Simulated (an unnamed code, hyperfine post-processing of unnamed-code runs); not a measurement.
# Where the muon stops in BiClO, part 2 of 2

Aim: the sites at which an implanted muon comes to rest in BiClO, and what a muon-spin experiment would see there. The muon is a hydrogen atom in the runs.

unnamed code; PBE.

So far. Step 3 (Start at (-0.003, -0.005, 0.003), neutral cell): Nearest to the muon at the end: Cl 1.56 Å, Bi 2.08 Å, Cl 2.81 Å, Cl 2.81 Å, Cl 2.83 Å, Cl 2.83 Å. The cell's moment is 0.75 μB: the electron is only partly bound, so no coupling is read. Step 4 (Start at (-0.040, 0.705, -0.053), cell charge +1): Nearest to the muon at the end: Cl 1.55 Å, Cl 1.56 Å, Bi 2.82 Å, Bi 2.82 Å, Cl 3.25 Å, Cl 3.25 Å. The second moment of the nuclear dipoles gives a zero-field width Δ of 0.184 μs⁻¹.

## Step 5: Start at (-0.121, 0.628, -0.002), neutral cell

Level of this step: DFT, PBE, plane-wave PAW, PAW set soft_1, collinear spin, scalar-relativistic (unnamed code).

The electron is added to the relaxed positive state, to see whether it binds there.

input.yaml reads:

```yaml
crystal:
  lattice:
    - [0.0, -7.77102, 0.0]
    - [-7.77102, 0.0, 0.0]
    - [3.88551, 3.88551, -7.3489]
  atoms:
    - { symbol: Bi, position: [0.9137832381, 0.1681913122, 0.3244028598] }
    - { symbol: Bi, position: [0.4222221054, 0.1720452223, 0.3279187867] }
    - { symbol: Bi, position: [0.9138722863, 0.6636853536, 0.328495335] }
    - { symbol: Bi, position: [0.4183808983, 0.6636044118, 0.3244039521] }
    - { symbol: Bi, position: [0.3345836149, 0.0844000282, 0.6678676735] }
    - { symbol: Bi, position: [0.8429851999, 0.0882645861, 0.6714237604] }
    - { symbol: Bi, position: [0.3384441757, 0.5928032708, 0.671423896] }
    - { symbol: Bi, position: [0.842893024, 0.5927101817, 0.6673243947] }
    - { symbol: Cl, position: [0.0550094994, 0.8048009561, 0.1225663237] }
    - { symbol: Cl, position: [0.5767545287, 0.8259571406, 0.1441383581] }
    - { symbol: Cl, position: [0.0761573611, 0.3265747033, 0.1441463361] }
    - { symbol: Cl, position: [0.5770512419, 0.3268746361, 0.1438300991] }
    - { symbol: Cl, position: [0.1799683372, 0.430425697, 0.8516195749] }
    - { symbol: Cl, position: [0.7018866715, 0.4516790672, 0.8731913384] }
    - { symbol: Cl, position: [0.1797047696, 0.9295293826, 0.8519340023] }
    - { symbol: Cl, position: [0.6806110371, 0.9297979957, 0.8516306293] }
    - { symbol: O, position: [0.003511339, 0.0018505531, 0.4974818054] }
    - { symbol: O, position: [0.5022063974, 0.0043695439, 0.4978803672] }
    - { symbol: O, position: [0.0034637861, 0.503115444, 0.497894295] }
    - { symbol: O, position: [0.5047442299, 0.5030721337, 0.4982996381] }
    - { symbol: O, position: [0.2545477969, 0.2520263264, 0.497877297] }
    - { symbol: O, position: [0.7532510333, 0.2545622894, 0.4982925733] }
    - { symbol: O, position: [0.2520336227, 0.7533326197, 0.4974894558] }
    - { symbol: O, position: [0.7533028543, 0.7532822391, 0.4978934786] }
    - { symbol: H, position: [-0.1212890487, 0.6284649052, -0.0019362306], spin: 0.8 }
magnetization:
  spin_polarized: true
kpoints:
  mp_grid: { grid: [2, 2, 2] }
scf:
  lower_state_search: "off"
  occupations: { method: fermi_dirac, width: 0.02 }
hamiltonian:
  xc: pbe
  pseudopotentials: { kind: paw, paw: { folder: soft_1 } }
output:
  forces: true
# [... lines on directions and stored grids left out ...]
relax:
  f_tol: 0.03
  max_steps: 35
```

Run with:

```console
$ dft run input.yaml --threads 4 --pin off --max-ram 8192MiB --backend cpu --events-out ev --progress --plain --runs-dir out
```

Numbers of over 12 decimals in the logs are rounded to 6 here.

What it wrote:

```text
[...]
Crystal: 25 atoms, lattice volume = 443.791 Å³
Basis set: ecut = 420 eV, 8629 PW (Γ), exchange–correlation on 108×108×128 points (8 copies of the dense FFT grid, shifted against one another)
Bands: 138, of which v1, the nominal top of the filled ones, is band 113 counted from 1 (112 counted from 0)
Symmetry: 1 space group operations
[...]
k-points: 8
[...]
Starting moments: Σ|m| = 0.8 μB on 1 of 25 sites
[...]
SCF iter   1: F=—  HF=-112393.633116 eV  |F-HF|=—  |Δ(HF+E_count)|=         —  Δρ=1.98e-2 (↑1.91e-2 ↓1.98e-2)  dr2=8.35e0  dr2_m=1.89e-1  M=0.076 μB ∫|m|=0.289 μB  β_m=0.30  ethr=3.10e-3  ⟨swp⟩=6.2  Hψ=8913  notcnv=0  defer=30
[...]
- { symbol: Bi, position: [0.841522, 0.591338, 0.665170] }
    - { symbol: Cl, position: [0.055671, 0.805476, 0.124106] }
    - { symbol: Cl, position: [0.577086, 0.826709, 0.144889] }
    - { symbol: Cl, position: [0.076899, 0.326903, 0.144891] }
    - { symbol: Cl, position: [0.577911, 0.327730, 0.145449] }
    - { symbol: Cl, position: [0.179677, 0.429704, 0.850896] }
    - { symbol: Cl, position: [0.701167, 0.450971, 0.871660] }
    - { symbol: Cl, position: [0.178857, 0.928675, 0.850331] }
    - { symbol: Cl, position: [0.679890, 0.929496, 0.850898] }
    - { symbol: O, position: [0.00344111, 0.00215435, 0.497610] }
    - { symbol: O, position: [0.502354, 0.004225, 0.497881] }
    - { symbol: O, position: [0.0035959, 0.502993, 0.497891] }
    - { symbol: O, position: [0.504441, 0.503146, 0.498165] }
    - { symbol: O, position: [0.254409, 0.252170, 0.497880] }
    - { symbol: O, position: [0.753329, 0.254257, 0.498163] }
    - { symbol: O, position: [0.252338, 0.753258, 0.497613] }
    - { symbol: O, position: [0.753177, 0.753411, 0.497890] }
    - { symbol: H, position: [-0.121334, 0.628449, -0.00193822] }
[key lines of the parts left out:]
SCF converged after 8 iterations
Magnetization: -0.0000 μB (112.5000 up, 112.5000 down)
Free energy (F): -112392.720778 eV
Fermi energy:    11.393873 eV
```

The job ended after 50 s (4 threads of Arm Neoverse V2, shared host; peak memory 1.8 GiB; 3.2 min of CPU time).

The steps of the relaxation:

| step | energy less that of the first step (eV) | largest force component (eV/Å) |
| --- | --- | --- |
| 1 | 0.0000 | 0.2483 |
| 2 | 0.0034 | 0.3186 |
| 3 | -0.0130 | 0.0226 |

Relaxation step 2 was tried and not accepted.

The atoms that moved most (Å):

| atom | dx | dy | dz | length |
| --- | --- | --- | --- | --- |
| Bi8 | 0.002 | 0.002 | 0.016 | 0.016 |
| Bi3 | -0.002 | -0.002 | -0.016 | 0.016 |
| Bi5 | -0.006 | -0.006 | 0.011 | 0.013 |
| Bi2 | 0.006 | 0.006 | -0.010 | 0.013 |
| Cl12 | 0.000 | 0.000 | -0.012 | 0.012 |
| Cl15 | 0.000 | 0.000 | 0.012 | 0.012 |
| Cl9 | 0.001 | 0.001 | -0.011 | 0.011 |
| Cl14 | 0.000 | 0.000 | 0.011 | 0.011 |

The relaxed structure:

```xyz
25
Lattice="0.0000 -7.7710 0.0000 -7.7710 0.0000 0.0000 3.8855 3.8855 -7.3489" Properties=species:S:1:pos:R:3 pbc="T T T"
Bi   -0.0453   -5.8445   -2.3941
Bi   -0.0573   -2.0014   -2.4203
Bi   -3.8835   -5.8277   -2.4298
Bi   -3.9003   -1.9895   -2.3941
Bi    1.9336   -0.0106   -4.8976
Bi    1.9217   -3.9382   -4.9241
Bi   -1.9940   -0.0225   -4.9240
Bi   -2.0108   -3.9550   -4.8883
Cl   -5.7772    0.0496   -0.9120
Cl   -5.8614   -3.9216   -1.0648
Cl   -1.9774   -0.0346   -1.0648
Cl   -1.9817   -3.9258   -1.0689
Cl   -0.0331    1.9099   -6.2531
Cl   -0.1177   -2.0619   -6.4057
Cl   -3.9128    1.9141   -6.2490
Cl   -3.9170   -1.9773   -6.2532
O     1.9167    1.9067   -3.6569
O     1.9017   -1.9693   -3.6589
O    -1.9742    1.9066   -3.6590
O    -1.9743   -1.9844   -3.6610
O    -0.0251   -0.0425   -3.6589
O    -0.0402   -3.9185   -3.6609
O    -3.9201   -0.0274   -3.6569
O    -3.9202   -3.9184   -3.6589
H    -4.8912    0.9354    0.0142
```

Nearest to the muon at the end: Cl 1.56 Å, Cl 1.56 Å, Bi 2.83 Å, Bi 2.83 Å, Cl 3.25 Å, Cl 3.25 Å. The cell's moment is 0.00 μB: the start moment was lost and the run ended unpolarised, so it gives no muonium coupling; whether a polarised solution lies lower at this site wasn't tested.

## Step 6: The sites together

| start | cell charge | energy above the lowest of this charge (eV) | nearest atoms (Å) | A_iso (MHz) | Δ (μs⁻¹) |
| --- | --- | --- | --- | --- | --- |
| 1 | +1 | 0.00 | Cl 1.55, Cl 1.56 | - | 0.184 |
| 1 | 0 | 0.20 | Cl 1.56, Bi 2.08 | - | - |
| 2 | +1 | 0.00 | Cl 1.55, Cl 1.56 | - | 0.184 |
| 2 | 0 | 0.00 | Cl 1.56, Cl 1.56 | - | - |

## Step 7: What came out

- lowest site found, positive muon: Cl 1.55, Cl 1.56 Å; Δ 0.184 μs⁻¹
- lowest site found, neutral cell: Cl 1.56, Cl 1.56 Å; no coupling read

What this shows: The positive muon sits between Cl and Cl, at 1.55 and 1.56 Å. In zero field the polarisation of the positive muon would relax on a scale of 1/Δ = 5.4 μs. Two starts end with the same nearest neighbours, probably on sites alike in the crystal; the cell's shape and the force tolerance can still part their energies a little. Only a few starting points were tried, so a lower site may exist. The muon is held at rest: its zero-point motion, several tenths of an eV, can reorder sites and changes contact couplings. A charged cell sits in a uniform background, and the muon's images lie only 7.8 Å apart, which can shift site energies by tenths of an eV. Semilocal functionals tend to spread the electron of a neutral centre too far.

[Logs are printed without paths, hosts, clocks, repeated set-up lines and the standing remarks that a program may print on its own settings, such as how far it seeks lower states.]

[Hosts, paths, dates, database ids (printed as entryN), source tags and the programs' standing remarks are cut or masked in the printed files.]
